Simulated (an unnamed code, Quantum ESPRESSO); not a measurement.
# ZnO (zincite): modes at Γ and the response to a field, part 2 of 2

Which modes does ZnO (zincite) have at the zone centre?

Quantum ESPRESSO 7.5; DFT LDA, scalar-relativistic, plane waves, JTH PAW pseudopotentials.

So far, highest mode moved by the LO-TO term (cm⁻¹): step 9 (the LO-TO splitting (1 0 0), LDA JTH, Quantum ESPRESSO) 555; step 10 (the LO-TO splitting (0 0 1), LDA JTH, Quantum ESPRESSO) 551; step 11 (modes along a direction of q (1 1 1), LDA JTH, Quantum ESPRESSO) 554; step 12 (cross-check with the unnamed code, LDA PseudoDojo norm-conserving) 566.

### 14. A second program

This step: DFT LDA, scalar-relativistic, plane waves, PAW (unnamed code).

File input.yaml:

```yaml
crystal:
  lattice:
    - [3.1813311763, 0.0, 0.0]
    - [-1.5906655881, 2.7551136165, 0.0]
    - [0.0, 0.0, 5.144038139]
  atoms:
    - { symbol: Zn, position: [0.3333333333, 0.6666666667, 0.5003324707] }
    - { symbol: Zn, position: [0.6666666667, 0.3333333333, 0.0003324707] }
    - { symbol: O, position: [0.6666666667, 0.3333333333, 0.3786775293] }
    - { symbol: O, position: [0.3333333333, 0.6666666667, 0.8786775293] }
kpoints:
  mp_grid: { grid: [9, 9, 6] }
hamiltonian:
  xc: lda
scf:
  occupations: { method: fixed }
output:
  eigenvalues: true
phonons:
  method: dfpt
  dielectric: true
  rigid_motions: translations
```

Started as:

```
dft run input.yaml --threads 4 --pin off --max-ram 16384MiB --backend cpu --events-out ev --progress --plain --runs-dir out
```

Wall time 68 s (4 threads of Arm Neoverse V1, shared host); peak memory 1.2 GiB; 4.3 min of CPU time.

Numbers from this step:

```yaml
gap_on_the_k_mesh: 0.8088 eV
sum_rule_residual_before_enforcement: 4.47e-5 eV/Å²
miss_of_the_charge_sum_rule: 0.002872 e
estimated_error_of_the_dielectric_tensor: 0.01568
estimated_error_of_the_born_charges: 0.01445 e
highest_optical_zone_centre_mode_no_lo_to_term: 557.3 cm⁻¹
lowest_optical_zone_centre_mode: 89.2 cm⁻¹
mean_high_frequency_dielectric_constant: 5.067
largest_born_charge_in_size_third_of_the_trace: 2.098 e
mean_static_dielectric_constant: 9.599
highest_mode_moved_by_the_lo_to_term: 562.0 cm⁻¹
```

Transverse modes. Lines of the infrared spectrum (strongest = 100):

```
position (cm⁻¹)  label  IR intensity ((D/Å)²/amu), degenerate modes summed, relative
             89     E2                                                           0.0
            262     B1                                                           0.0
            395     A1                                                            53
            413     E1                                                           100
            446     E2                                                           0.0
            557     B1                                                           0.0
```

The log warns that the force constants on this k mesh are to be taken as unconverged.

### 15. Side by side: QE JTH and the unnamed code, PAW

Numbers from this step:

* root-mean-square difference: 0.53 cm⁻¹
* largest difference: 0.87 cm⁻¹

Frequencies side by side, by row:

```
q (reciprocal lattice)  mode  QE JTH (cm⁻¹)  unnamed, PAW (cm⁻¹)
                 0 0 0     1              0                   0
                 0 0 0     2              0                   0
                 0 0 0     3              0                   0
                 0 0 0     4          90.07                89.2
                 0 0 0     5          90.07                89.2
                 0 0 0     6          262.7               262.3
                 0 0 0     7            395               394.7
                 0 0 0     8          413.1               412.8
                 0 0 0     9          413.1               412.8
                 0 0 0    10          446.3               445.8
                 0 0 0    11          446.3               445.8
                 0 0 0    12          557.5               557.3
```

The two runs side by side. Further quantities:

```
                                                                               quantity  QE JTH  unnamed, PAW
                                                                                mean ε∞   5.282        5.067
largest Born charge in size (e; the first before, the second after the charge sum rule)   2.097        2.098
                                                       summed IR intensity ((D/Å)²/amu)   47.19        47.43
```

At the zone centre the largest difference (acoustic modes at Γ apart) is 0.2 % of the highest mode; ε∞ differs by 4.2 %.

### 16. What came out

| Quantity | Value |
| --- | --- |
| space group after relaxation | P6_3mc |
| volume per atom | 11.3 Å³ |
| gap on the k-mesh | 0.802 eV |
| highest optical zone-centre mode (no LO-TO term) | 557.5 cm⁻¹ |
| lowest optical zone-centre mode | 90.1 cm⁻¹ |
| highest mode moved by the LO-TO term (probably not converged in the k mesh) | 555.2 cm⁻¹ |
| mean high-frequency dielectric constant (probably not converged in the k mesh) | 5.28 |
| largest Born charge in size (third of the trace) (probably not converged in the k mesh) | 2.10 e |
| mean static dielectric constant (probably not converged in the k mesh) | 9.78 |
| imaginary optical modes at the zone centre (no q mesh in this session) | none |
| largest difference from the unnamed code, PseudoDojo | 1.26 cm⁻¹ |

What this shows: At the LDA level the optical modes of ZnO (zincite) at the zone centre (no LO-TO term) run from 90 to 558 cm⁻¹. Along the directions run, the highest mode that the macroscopic field moves lies at 555 cm⁻¹. Lattice motion raises the mean dielectric constant from 5.282 to 9.783. ε∞, the Born charges and what follows from them are probably not converged in the k mesh. Of the 9 optical modes, 4 are Raman active alone, 2 are silent and 3 are both infrared and Raman active. QE JTH and the unnamed code, PseudoDojo differ by 0.8 cm⁻¹ in the root mean square and by 1.3 cm⁻¹ at most, 0.2 % of the highest mode compared (acoustic modes at Γ left out); the two use different potentials, and the cell was not relaxed for the second set. The mean ε∞ is 5.282 against 4.962: the first is summed on the ground state's k mesh, while the unnamed code refines the mesh of its field response, and the potentials differ. QE JTH and the unnamed code, PAW agree to 0.87 cm⁻¹ (0.2 % of the highest mode compared) on all solved modes but the acoustic ones at Γ, without the LO-TO term. The mean ε∞ is 5.282 against 5.067: the first is summed on the ground state's k mesh, while the unnamed code refines the mesh of its field response, and the potentials differ. These are harmonic frequencies at zero temperature: anharmonic shifts and linewidths and thermal expansion are left out. The unnamed code's log warns that force constants on this k mesh are to be taken as unconverged, an error that the frequencies of both programs share.

Calculation against experiment:

```
                   quantity  measured  LDA JTH, Quantum ESPRESSO
     lattice constant a (Å)   3.24945             3.181 (-2.1 %)
     lattice constant c (Å)   5.20574             5.144 (-1.2 %)
 Raman mode, E2(low) (cm⁻¹)        95                90 (-5.2 %)
  Raman mode, A1(TO) (cm⁻¹)       374               395 (+5.6 %)
Raman mode, E2(high) (cm⁻¹)     434.6               446 (+2.7 %)
```

Measured values from arxiv:0808.0492 (2008) and pmc:6864518 (2019).

**Verdict.** Measured modes were matched to the nearest mode of that symmetry; at LDA JTH, Quantum ESPRESSO, 3 of them have a partner, and the computed frequencies miss them by 4.5 % on average (mean signed +1.0 %), which is fair agreement. The lattice constant a is off by -2.1 %: a clear miss. The lattice constant c is off by -1.2 %: fair agreement. The grades are ours: good and fair within 0.7 and 1.5 % for the lattice constant a, 0.8 and 2 % for the lattice constant c and 3 and 7 % for the Raman mode. Zero-point motion and thermal expansion (measured at up to 300 K) are not in the computed lattice constants and Raman mode. Limits of convergence are named above.

[Host names and launcher messages were left out of these logs when they were recorded.]

[Logs are printed without paths, hosts, clocks, repeated set-up lines and the standing remarks that a program may print on its own settings, such as how far it seeks lower states.]

[Hosts, paths, dates, database ids (printed as entryN), source tags and the programs' standing remarks are cut or masked in the printed files.]
